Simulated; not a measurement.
# How many bands does the GW gap of HfNCl (layers cut from the bulk crystal) need?, part 2 of 2

Aim: see how the G0W0 gap of HfNCl (layers cut from the bulk crystal) on PBE moves with empty bands and screening cutoff, and what each rung costs.

G0W0 on PBE, plane waves, PAW; PAW set soft_1. Known limits of the many-body steps: not at the basis limit; coarse mesh for a sheet; no spin-orbit coupling.

So far. Step 5 (863 empty bands, screening to 97.5 eV): Against the run with 6×6×1 mesh, 470 empty bands, screening to 65 eV, PAW set soft_1 files, the gap moves by +0.06 eV.

## Step 6: Changing the k mesh: 3×3×1 mesh, 218 empty bands, screening to 39 eV, PAW set soft_1 files

Only the mesh changes. It samples the long-range screening, which converges on its own terms. Bands and cutoff differ from the step before, so it is read against an earlier run that matches them.

The input, input.yaml:

```yaml
crystal:
  lattice:
    - [3.5745666342, 0.0, 0.0]
    - [-1.7872833171, 3.0956655128, 0.0]
    - [0.0, 0.0, 35.7]
  atoms:
    - { symbol: Cl, position: [0.6085988833, 0.3914011167, 0.4126051116] }
    - { symbol: Hf, position: [0.9419322167, 0.0580677833, 0.4633982481] }
    - { symbol: "N", position: [0.27526555, 0.72473445, 0.4759285467] }
    - { symbol: "N", position: [0.9419322167, 0.0580677833, 0.5240714533] }
    - { symbol: Hf, position: [0.27526555, 0.72473445, 0.5366017519] }
    - { symbol: Cl, position: [0.6085988833, 0.3914011167, 0.5873948884] }
  periodic: [true, true, false]
kpoints:
  mp_grid: { grid: [3, 3, 1] }
hamiltonian:
  xc: pbe
  pseudopotentials: { kind: paw, paw: { folder: soft_1 } }
scf:
  occupations: { method: fixed }
gw:
  n_empty_bands: 218
  ecut_chi: 39.0
  qp_bands: [v2, c2]
  qp_kpoints: band_edges
  screening: { model: contour_deformation }
```

Run with:

```sh
> dft run input.yaml --threads 4 --pin off --max-ram 17510MiB --backend cpu --events-out ev --progress --plain --runs-dir out
```

Numbers of over 12 decimals in the logs are rounded to 6 here.

The log of the run:

```text
[...]
Crystal: 6 atoms, lattice volume = 395.044 Å³
Basis set: ecut = 420 eV, 7613 PW (Γ)
Bands: 46, of which v1, the nominal top of the filled ones, is band 38 counted from 1 (37 counted from 0)
Symmetry: 12 space group operations
[...]
k-points: 3 of 9
[...]
1    39     -2.6737   -11.2011    -3.8974   -16.4144  0.7984    -1.3314    -1.3578  root
     1    40     -2.6437   -11.8473    -4.2566   -17.4549  0.7953    -1.2613    -1.2928  root
     2    37     -7.9893   -21.5832     3.4222   -17.9083  0.7697    -8.2429    -8.2419  root
     2    38     -6.8738   -22.3594     3.3794   -18.9526  0.7787    -6.9013    -6.9013  root
     2    39     -4.3246   -11.6509    -3.4247   -16.2623  0.8062    -3.1203    -3.1379  root
     2    40     -3.1308   -11.0351    -4.1265   -16.4005  0.8005    -1.8667    -1.8920  root
[key lines of the parts left out:]
SCF converged after 12 iterations
Free energy (F): -34382.346174 eV
Fermi energy:    -6.705424 eV
```

Elapsed: 13 s, on 4 threads of Arm Neoverse V2, shared host; peak memory 1.2 GiB; 49 s of CPU time.

Numbers from this step:

* bands summed: 256
* plane waves in the screening matrix: 211
* G0W0 gap on the mesh: 3.626 eV
* k of the valence top: 0, 0, 0
* k of the conduction bottom: 0.3333, 0.3333, 0
* starting gap on the mesh: 2.381 eV
* least direct G0W0 gap on the computed points: 3.763 eV

Against the run with 6×6×1 mesh, 218 empty bands, screening to 39 eV, PAW set soft_1 files, the gap moves by −0.12 eV.

## Step 7: Changing the k mesh: 9×9×1 mesh, 218 empty bands, screening to 39 eV, PAW set soft_1 files

Changes to input.yaml since step 6:

```diff
@@ -14,3 +14,3 @@
 kpoints:
-  mp_grid: { grid: [3, 3, 1] }
+  mp_grid: { grid: [9, 9, 1] }
 hamiltonian:
```

The log of the run:

```text
[...]
Crystal: 6 atoms, lattice volume = 395.044 Å³
Basis set: ecut = 420 eV, 7613 PW (Γ)
Bands: 46, of which v1, the nominal top of the filled ones, is band 38 counted from 1 (37 counted from 0)
Symmetry: 12 space group operations
[...]
k-points: 12 of 81
[...]
1    40     -3.1069   -11.0620    -4.0571   -16.4425  0.8042    -1.7582    -1.7836  root
[...]
11    37     -7.9921   -21.6207     3.3870   -17.9082  0.7701    -8.3193    -8.3176  root
    11    38     -6.8749   -22.3389     3.3182   -18.9495  0.7809    -6.9462    -6.9461  root
    11    39     -4.3357   -11.7557    -3.2810   -16.2631  0.8103    -3.0923    -3.1093  root
    11    40     -3.1442   -11.1180    -3.9995   -16.3975  0.8051    -1.8403    -1.8643  root
[key lines of the parts left out:]
SCF converged after 10 iterations
Free energy (F): -34382.333368 eV
Fermi energy:    -6.706451 eV
```

Wall time 4.5 min (4 threads); peak memory 1.7 GiB.

This step gave:

```yaml
bands_summed: 256
plane_waves_in_the_screening_matrix: 211
g0w0_gap_on_the_mesh: 3.761 eV
k_of_the_valence_top: 0, 0, 0
k_of_the_conduction_bottom: 0.3333, 0.3333, 0
starting_gap_on_the_mesh: 2.371 eV
least_direct_g0w0_gap_on_the_computed_points: 3.837 eV
```

Against the run with 3×3×1 mesh, 218 empty bands, screening to 39 eV, PAW set soft_1 files, the gap moves by +0.14 eV.

## Step 8: Side by side

Times are wall times on 4 threads of Arm Neoverse V2, shared host, good to a factor of about two.

| mesh | files | frequency | bands summed | cutoff (eV) | start (eV) | G0W0 (eV) | time | host memory (GiB) |
| --- | --- | --- | --- | --- | --- | --- | --- | --- |
| 6×6×1 | PAW set soft_1 | contour deformation | 115 | 19.5 | 2.371 | 3.993 | 29 s | 0.87 |
| 6×6×1 | PAW set soft_1 | contour deformation | 256 | 39 | 2.371 | 3.748 | 62 s | 1.7 |
| 6×6×1 | PAW set soft_1 | contour deformation | 508 | 65 | 2.371 | 3.735 | 3.4 min | 3.3 |
| 6×6×1 | PAW set soft_1 | contour deformation | 901 | 97.5 | 2.371 | 3.800 | 15 min | 7.2 |
| 3×3×1 | PAW set soft_1 | contour deformation | 256 | 39 | 2.381 | 3.626 | 13 s | 1.2 |
| 9×9×1 | PAW set soft_1 | contour deformation | 256 | 39 | 2.371 | 3.761 | 4.5 min | 1.7 |

The parts of the quasiparticle energy at the two band edges (eV; QP = start + Σx + Σc − Vxc):

| run | edge | start | Σx | Σc | Vxc | Z | QP |
| --- | --- | --- | --- | --- | --- | --- | --- |
| 115 bands | valence top | -6.71 | -20.91 | 2.88 | -17.90 | 0.80 | -6.84 |
| 115 bands | conduction bottom | -4.34 | -11.75 | -3.03 | -16.26 | 0.82 | -2.85 |
| 256 bands | valence top | -6.71 | -20.91 | 2.85 | -17.90 | 0.78 | -6.86 |
| 256 bands | conduction bottom | -4.34 | -11.75 | -3.29 | -16.26 | 0.81 | -3.12 |
| 508 bands | valence top | -6.71 | -20.91 | 2.65 | -17.90 | 0.78 | -7.07 |
| 508 bands | conduction bottom | -4.34 | -11.75 | -3.51 | -16.26 | 0.80 | -3.33 |
| 901 bands | valence top | -6.71 | -20.91 | 2.43 | -17.90 | 0.77 | -7.29 |
| 901 bands | conduction bottom | -4.34 | -11.75 | -3.67 | -16.26 | 0.80 | -3.49 |

## Step 9: Outcome

```
115 bands, 19.5 eV : 3.993 eV
256 bands, 39 eV   : 3.748 eV
508 bands, 65 eV   : 3.735 eV
901 bands, 97.5 eV : 3.800 eV
mesh and start     : 6×6×1, PBE
```

What this shows: From 115 to 901 bands the gap moves by −0.19 eV while the time grows 31-fold. Σc changes by −0.45 eV at the valence top and −0.64 eV at the conduction bottom, so the levels themselves move more than the gap between them. The gap turns back along the series, so no limit is drawn from it. On the 3×3×1 mesh in place of 6×6×1 the gap differs by −0.12 eV, of which +0.01 eV is already in the start. On the 9×9×1 mesh in place of 6×6×1 the gap differs by +0.01 eV, of which +0.00 eV is already in the start. The mesh in the plane is coarse for a sheet; gap and any exciton binding can still move on denser ones. The many-body steps are scalar-relativistic: spin-orbit coupling is not in them.

[Paths, hosts, dates, memory and timing lines, banners, echoed tables and standing remarks are left out of the program output.]

[Logs are printed without paths, hosts, clocks, repeated set-up lines and the standing remarks that a program may print on its own settings, such as how far it seeks lower states.]

[Runs of the session that timed out or met a known fault of the program may be left out.]

[Cells called generated may have been cut or substituted from an entry of the Crystallography Open Database or the Materials Project.]

[Hosts, paths, dates, database ids (printed as entryN), source tags and the programs' standing remarks are cut or masked in the printed files.]
